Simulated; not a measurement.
# AlN: converging an optical spectrum

Which mesh, basis and number of bands does the spectrum of AlN need?

Program: an electronic-structure code. Level of theory: DFT, PBE, plane-wave PAW, default files, scalar-relativistic, independent-particle optical response without local fields. Results are calculated unless marked as measured.

### Step 1. The structure

It takes space group F-43m (No. 216, cubic). Conventional cell: a = 4.368 Å, b = 4.368 Å, c = 4.368 Å, α = 90.00°, β = 90.00°, γ = 90.00°. Nearest to Al lie 4 N at 1.89 Å. Nearest to N lie 4 Al at 1.89 Å. Farther neighbours and most contacts between anions are not listed.

### Step 2. Ground state and bands

The self-consistent density comes first; it also tells whether there is a gap, which decides the occupations and the need for a Drude term.

Input file input.yaml:

```yaml
crystal:
  lattice:
    - [0.0, 2.1839935596, 2.1839935596]
    - [2.1839935596, 0.0, 2.1839935596]
    - [2.1839935596, 2.1839935596, 0.0]
  atoms:
    - { symbol: Al, position: [0.0, 0.0, 0.0] }
    - { symbol: "N", position: [0.25, 0.25, 0.25] }
kpoints:
  mp_grid: { grid: [9, 9, 9] }
  band_path:
    path:
      - [[0.0, 0.0, 0.0], [0.5, 0.0, 0.5], [0.5, 0.25, 0.75], [0.375, 0.375, 0.75], [0.0, 0.0, 0.0], [0.5, 0.5, 0.5], [0.625, 0.25, 0.625], [0.5, 0.25, 0.75], [0.5, 0.5, 0.5], [0.375, 0.375, 0.75]]
      - [[0.625, 0.25, 0.625], [0.5, 0.0, 0.5]]
    npoints: 5
scf:
  occupations: { method: fermi_dirac, width: 0.05 }
  n_extra_bands: 6
hamiltonian:
  xc: pbe
  pseudopotentials: { kind: paw }
output:
  forces: true
  stress: true
  populations: true
  write_bands: true
```

The run is started by

```
$ dft run input.yaml --threads 4 --pin off --max-ram 8192MiB --backend cpu --events-out ev --progress --plain --runs-dir out
```

Output:

```text
[...]
Crystal: 2 atoms, lattice volume = 20.835 Å³
Basis set: ecut = 420 eV, 411 PW (Γ), exchange–correlation on 48×48×48 points (8 copies of the dense FFT grid, shifted against one another)
Bands: 10, of which v1, the nominal top of the filled ones, is band 4 counted from 1 (3 counted from 0)
[...]
Space group: F-43m (ITA 216), of the structure as read, at distance tolerance 2.8e-5 Å
k-points: 35 of 729 (time reversal used)
[...]
preconditioner: auto → none  [insulator: Δε(μ)=3.511 eV  Ē_g=17.826 eV  σ=0.050 eV  W_gap=1.00  n_scr=0 (ndim 8)  ℏωp=23.0 eV  f_vac=0.000  D(μ)=0.00/eV (n_scr^D=0)  ε∞_Penn≈2.7]
[...]
SCF 1 converged in 6 iterations: F = -924.203532 eV  dr2 = 4.98e-12
[...]
SCF converged after 6 iterations
Free energy (F): -924.203532 eV
[...]
Fermi energy:    8.749918 eV
[...]
```

Run time: 0.9 s. Hardware: 4 threads of Arm Neoverse V2, shared host; peak memory 0.27 GiB; 1.8 s of CPU time.

There is a gap, 3.33 eV on the path, so no carriers' term is needed. The cell is left with a pressure of 4.9 GPa, as it stands unrelaxed at this level.

### Step 3. Spectrum

With the density converged, the vertical transitions are summed over the zone.

input.yaml, the sections that differ from step 2:

```yaml
kpoints:
  mp_grid: { grid: [9, 9, 9] }
scf:
  occupations: { method: fixed }
output:
  optics:
    e_range: [0, 15]
    de: 0.05
    sigma: 0.15
    nscf_kmesh: { grid: [14, 14, 14] }
    bands: { spectra_wanted_up_to: 15 }
# crystal, hamiltonian: as in step 2
```

Output:

```text
[...]
Crystal: 2 atoms, lattice volume = 20.835 Å³
Basis set: ecut = 420 eV, 411 PW (Γ)
Bands: 8, of which v1, the nominal top of the filled ones, is band 4 counted from 1 (3 counted from 0)
[...]
k-points: 35 of 729 (time reversal used)
[...]
SCF 1 converged in 6 iterations: F = -924.203489 eV  dr2 = 4.26e-12
[...]
SCF converged after 6 iterations
Free energy (F): -924.203489 eV
[...]
Fermi energy:    6.970758 eV
[...]
(head of the table of spectra)
# eps_inf(xx yy zz) = 4.727247 4.727247 4.727247
# eps_inf_bands = all
# eps_inf_summed_bands(xx yy zz) = 4.670919 4.670919 4.670919
# eps_inf_completed(xx yy zz) = 4.727247 4.727247 4.727247
# k_sum = mesh_cells
# eps2_relative_error = 0.0014
# eps_inf_relative_error = 0.0042
# f_sum_n_eff(xx yy zz) = 5.886686 5.886686 5.886686 of n_electrons = 8.000000
# f_sum_n_eff_momentum_only(xx yy zz) = 6.361804 6.361804 6.361804
# n_bands = 13
# n_bands_set_by = photon_energy
# valid_up_to_ev = 18.606182
# evaluated_top_ev = 41.100000
# all_electron_strengths = true
# band_completion = completed
# lanczos_steps = 6
# wanted_up_to_ev = 15.000000
# change_inside_cells = 0.0000 (estimated)
```

Elapsed: 2.1 s, on 4 threads; peak memory 0.41 GiB; 7 s of CPU time.

Table of Im ε, any direction by photon energy; read off at these points:

photon energy (eV), Im ε, any direction and a bar:
```
     3.50       0.00 
     4.00       0.01 
     4.50       0.60 ##
     5.00       1.05 ####
     5.50       2.92 ##########
     6.00       4.13 ##############
     6.50       5.40 ###################
     7.00       7.59 ##########################
     7.50       7.60 ##########################
     8.00       8.66 ##############################
     8.50       4.33 ###############
     9.00       2.71 #########
     9.50       4.67 ################
     9.85       5.08 ##################
    10.00       4.75 ################
    10.50       4.32 ###############
    11.00       5.72 ####################
    11.25       6.95 ########################
    11.50       5.72 ####################
    12.00       5.72 ####################
    12.50       5.82 ####################
    12.75       6.32 ######################
    13.00       5.15 ##################
    13.50       3.32 ############
    14.00       2.96 ##########
    14.50       2.77 ##########
    15.00       1.84 ######
```

### Step 4. K-mesh of the sum at mesh points

A plain sum over mesh points converges slowly, because sharp features of the joint density of states are sampled at few places.

input.yaml: that of step 3 with these lines changed.

```diff
@@ -20,3 +20,4 @@
     sigma: 0.15
-    nscf_kmesh: { grid: [14, 14, 14] }
+    nscf_kmesh: { grid: [5, 5, 5] }
+    kdotp_interpolation: "off"
     bands: { spectra_wanted_up_to: 15 }
```

The other runs of the series differ from it in this setting alone.

```
k-mesh of the sum at mesh points  electronic dielectric constant ε∞, mean over x, y and z (by symmetry where fewer were run)  against the last (%)  curve against the last (%)    time  memory (GiB)
                           5×5×5                                                                                       4.986                 +5.47                        68.4  0.88 s          0.25
                           7×7×7                                                                                       4.769                 +0.88                        32.3  0.92 s          0.25
                           9×9×9                                                                                       4.734                 +0.14                        22.6     1 s          0.26
                        13×13×13                                                                                       4.727                 +0.00                        11.4   1.3 s          0.27
                        17×17×17                                                                                       4.727                 +0.00                         7.8   1.9 s           0.3
                        23×23×23                                                                                       4.727                 +0.00                         0.0   3.1 s          0.35
```

The curve's departure is the area between Im ε of a run and of the last, over the area under the last, as far as both reach. Times are for 4 threads of Arm Neoverse V2, shared host.

The Im ε has structure finer than the step of the table below, so its rows give means over 0.25 eV, whole bins alone (the curve runs from 0 to 15 eV). Peaks (eV: height): 5×5×5 5.550: 9.36, 6.150: 21.4, 7.400: 14.4, 8.000: 15.7, 10.500: 7.72, 11.450: 10.1, 12.800: 12.2; 13×13×13 6.450: 7.05, 7.000: 8.73, 8.100: 8.60, 9.950: 5.31, 10.400: 5.59, 11.350: 8.02, 12.500: 7.39; 23×23×23 8.000: 8.68, 9.850: 5.46, 11.200: 7.02, 12.700: 6.38.

The runs together. Table of Im ε by photon energy; means over each step:

```
photon energy (eV)    5×5×5  13×13×13  23×23×23
              3.50        0         0         0
              3.75   0.0119    6.8e-4    1.3e-4
              4.00     1.40    0.0796    0.0208
              4.25     3.22     0.193     0.254
              4.50    0.214     0.515     0.590
              4.75   1.7e-4     0.980     0.805
              5.00  0.00111      1.04      1.06
              5.25    0.778      1.84      2.16
              5.50     7.26      3.13      2.83
              5.75     2.16      3.90      3.59
              6.00     8.55      3.32      4.06
              6.25     13.6      4.95      4.85
              6.50    0.834      6.44      5.28
              6.75     3.66      4.99      6.43
              7.00     1.66      8.12      7.50
              7.25     5.63      7.39      7.59
              7.50     12.1      8.16      7.66
              7.75     12.6      7.59      8.05
              8.00     13.7      8.27      8.44
              8.25     3.66      7.02      6.56
              8.50    0.978      4.11      4.32
              8.75    0.362      2.91      2.84
              9.00     4.83      2.79      2.80
              9.25     4.70      4.02      3.91
              9.50     2.51      4.37      4.65
              9.75     1.47      4.77      4.98
             10.00     6.68      5.03      4.65
             10.25     6.40      4.49      4.17
             10.50     6.65      4.50      4.27
             10.75     2.04      3.66      4.90
             11.00     3.26      5.99      5.87
             11.25     6.38      7.43      6.81
             11.50     8.73      6.20      5.62
             11.75     6.46      4.91      5.33
             12.00     1.90      5.29      5.85
             12.25    0.769      5.55      5.78
             12.50     5.48      7.03      5.96
             12.75     10.8      5.78      6.24
             13.00     9.42      4.64      5.09
             13.25     4.76      4.49      4.06
             13.50    0.633      3.30      3.24
             13.75     1.75      3.08      3.08
             14.00     1.53      2.88      2.89
             14.25     5.50      2.49      2.94
             14.50     4.60      2.88      2.82
             14.75     1.86      3.07      2.37
```

From 7×7×7 on, the result stays within 1 % of the last run, at 29 % of its time. The curve still moves by 8 % between the last two runs.

### Step 5. K-mesh with k·p interpolation

Interpolation inside the mesh's cells should converge on much coarser meshes.

input.yaml: that of step 4 with these lines changed.

```diff
@@ -20,4 +20,3 @@
     sigma: 0.15
-    nscf_kmesh: { grid: [5, 5, 5] }
-    kdotp_interpolation: "off"
+    nscf_kmesh: { grid: [6, 6, 6] }
     bands: { spectra_wanted_up_to: 15 }
```

The other runs of the series differ from it in this setting alone.

```
k-mesh with k·p interpolation  electronic dielectric constant ε∞, mean over x, y and z (by symmetry where fewer were run)  against the last (%)  main peak (eV)  curve against the last (%)   time  memory (GiB)
                        6×6×6                                                                                       4.727                 +0.00            7.97                         0.1  1.1 s          0.34
                        8×8×8                                                                                       4.727                 -0.00            7.97                         0.0  1.4 s          0.34
                     10×10×10                                                                                       4.727                 -0.00            7.97                         0.0  1.8 s          0.37
                     14×14×14                                                                                       4.727                 +0.00            7.97                         0.0  2.1 s          0.41
                     18×18×18                                                                                       4.727                 +0.00            7.97                         0.0  3.1 s          0.46
```

Times are for 4 threads of Arm Neoverse V2, shared host.

The runs together. Im ε against photon energy; read off at these points:

```
photon energy (eV)    6×6×6  10×10×10  18×18×18
              3.50        0         0         0
              4.00  0.00792   0.00806   0.00798
              4.50    0.600     0.598     0.598
              5.00     1.06      1.05      1.05
              5.50     2.92      2.93      2.93
              6.00     4.13      4.13      4.13
              6.50     5.41      5.40      5.41
              7.00     7.59      7.59      7.59
              7.50     7.61      7.60      7.61
              8.00     8.66      8.66      8.66
              8.50     4.32      4.33      4.33
              9.00     2.71      2.71      2.71
              9.50     4.66      4.68      4.67
              9.85     5.09      5.08      5.08
             10.00     4.75      4.75      4.75
             10.50     4.32      4.32      4.32
             11.00     5.72      5.72      5.71
             11.25     6.95      6.95      6.95
             11.50     5.73      5.72      5.72
             12.00     5.72      5.72      5.72
             12.50     5.82      5.82      5.82
             12.75     6.32      6.32      6.32
             13.00     5.16      5.15      5.15
             13.50     3.32      3.32      3.32
             14.00     2.96      2.96      2.96
             14.50     2.77      2.77      2.77
             15.00     1.84      1.84      1.84
```

Even the cheapest run, 6×6×6, lies within 1 % of the last. The whole curve is within 5 % from 6×6×6 on.

### Step 6. Number of bands

Each empty band adds transitions at higher energy and a little to the static response.

input.yaml: that of step 5 with these lines changed.

```diff
@@ -20,3 +20,3 @@
     sigma: 0.15
-    nscf_kmesh: { grid: [6, 6, 6] }
-    bands: { spectra_wanted_up_to: 15 }
+    nscf_kmesh: { grid: [14, 14, 14] }
+    bands: { spectra_wanted_up_to: 6 }
```

The other runs of the series differ from it in this setting alone.

```
number of bands  ε∞ from the summed bands alone  against the last (%)   time  memory (GiB)
        8 bands                           4.507                 -4.49    2 s          0.35
       10 bands                            4.62                 -2.09  2.1 s          0.38
       13 bands                           4.671                 -1.01  2.1 s          0.41
       19 bands                           4.703                 -0.32  2.5 s          0.46
       29 bands                           4.718                 +0.00  3.1 s          0.52
```

Times are for 4 threads of Arm Neoverse V2, shared host.

The runs together. Table of Im ε by photon energy; read off at these points:

```
photon energy (eV)  8 bands  13 bands = 29 bands
             3.750        0                    0
             4.000  0.00810              0.00791
             4.250    0.253                0.253
             4.500    0.598                0.598
             4.750    0.793                0.793
             5.000     1.05                 1.05
             5.250     2.09                 2.09
             5.500     2.92                 2.92
             5.750     3.55                 3.55
             6.000     4.13                 4.13
             6.250     4.73                 4.73
             6.500     5.40                 5.40
             6.750     6.31                 6.31
             7.000     7.59                 7.59
             7.250     7.64                 7.64
             7.500     7.60                 7.60
             7.750     8.02                 8.02
             7.950     8.67                 8.67
             8.000     8.66                 8.66
```

From 19 bands on, the result stays within 1 % of the last run, at 82 % of its time. With the program's estimate for the higher bands added, the runs give 4.727 to 4.729, so the estimate removes most of this error.

### Step 7. Basis size

The basis has to describe filled and empty states alike.

input.yaml: that of step 6 with these lines changed.

```diff
@@ -15,2 +15,4 @@
   pseudopotentials: { kind: paw }
+basis:
+  ecutwfc: 230.0
 output:
@@ -21,2 +23,2 @@
     nscf_kmesh: { grid: [14, 14, 14] }
-    bands: { spectra_wanted_up_to: 6 }
+    bands: { spectra_wanted_up_to: 15 }
```

The other runs of the series differ from it in this setting alone.

```
basis size  electronic dielectric constant ε∞, mean over x, y and z (by symmetry where fewer were run)  against the last (%)  main peak (eV)  curve against the last (%)   time  memory (GiB)
    230 eV                                                                                       4.847                 +2.54            7.74                         6.5  1.4 s          0.39
    290 eV                                                                                       4.733                 +0.12            7.96                         0.9  1.6 s           0.4
    360 eV                                                                                       4.729                 +0.03            7.97                         0.1  1.8 s           0.4
    420 eV                                                                                       4.727                 -0.00            7.97                         0.0  2.1 s          0.41
    520 eV                                                                                       4.727                 +0.00            7.97                         0.0  2.3 s          0.41
    670 eV                                                                                       4.727                 +0.00            7.97                         0.0    3 s          0.43
```

Times are for 4 threads of Arm Neoverse V2, shared host.

From 290 eV on, the result stays within 1 % of the last run, at 53 % of its time. The whole curve is within 5 % from 290 eV on.

### Step 8. K-mesh of the static perturbation run

This series holds local fields and the functional's kernel, unlike the sums above. Perturbation theory needs no empty bands, but the field response converges with the mesh more slowly than the energy.

input.yaml, the sections that differ from step 7:

```yaml
kpoints:
  mp_grid: { grid: [5, 5, 5] }
dielectric:
  field_mesh: kpoints
# crystal, scf, hamiltonian: as in step 7
# basis: removed
# output: removed
```

The other runs of the series differ from it in this setting alone.

```
k-mesh of the static perturbation run  electronic dielectric constant ε∞, mean over x, y and z (by symmetry where fewer were run)  against the last (%)    time  memory (GiB)
                                5×5×5                                                                                       4.473                 -2.28  0.67 s          0.27
                                6×6×6                                                                                        4.53                 -1.06   0.7 s          0.28
                                9×9×9                                                                                       4.574                 -0.10   1.5 s          0.31
                             12×12×12                                                                                       4.578                 +0.00     3 s          0.38
```

Times are for 4 threads of Arm Neoverse V2, shared host.

From 9×9×9 on, the result stays within 1 % of the last run, at 49 % of its time.

### Step 9. Outcome

| Item | Value |
| --- | --- |
| k-mesh of the sum at mesh points | 7×7×7 (4.769, 0.92 s) |
| k-mesh with k·p interpolation | 6×6×6 (4.727, 1.1 s) |
| number of bands | 19 bands (4.703, 2.5 s) |
| basis size | 290 eV (4.733, 1.6 s) |
| k-mesh of the static perturbation run | 9×9×9 (4.574, 1.5 s) |

**Reading.** Settings that hold the static response within 1 %: k-mesh of the sum at mesh points: 7×7×7; number of bands (summed bands alone): 19 bands; basis size: 290 eV; k-mesh of the static perturbation run: 9×9×9; k-mesh with k·p interpolation: 6×6×6. The static response is most sensitive to the k-mesh of the sum at mesh points, where the cheapest run is off by 5.5 %. For the whole curve within 5 %: k-mesh with k·p interpolation: 6×6×6; basis size: 290 eV. Converging each setting alone doesn't prove that they hold together. Convergence concerns the numerics only. In the base spectrum excitons and phonon-assisted transitions are missing, and so are local fields; PBE gaps are as a rule too small, which pulls the onset down and ε∞ up. In the base run ε includes the program's bounded estimate of what the bands above those summed add.

[Logs are printed without paths, hosts, clocks, repeated set-up lines and the standing remarks that a program may print on its own settings, such as how far it seeks lower states.]

[Hosts, paths, dates, database ids (printed as entryN), source tags and the programs' standing remarks are cut or masked in the printed files.]
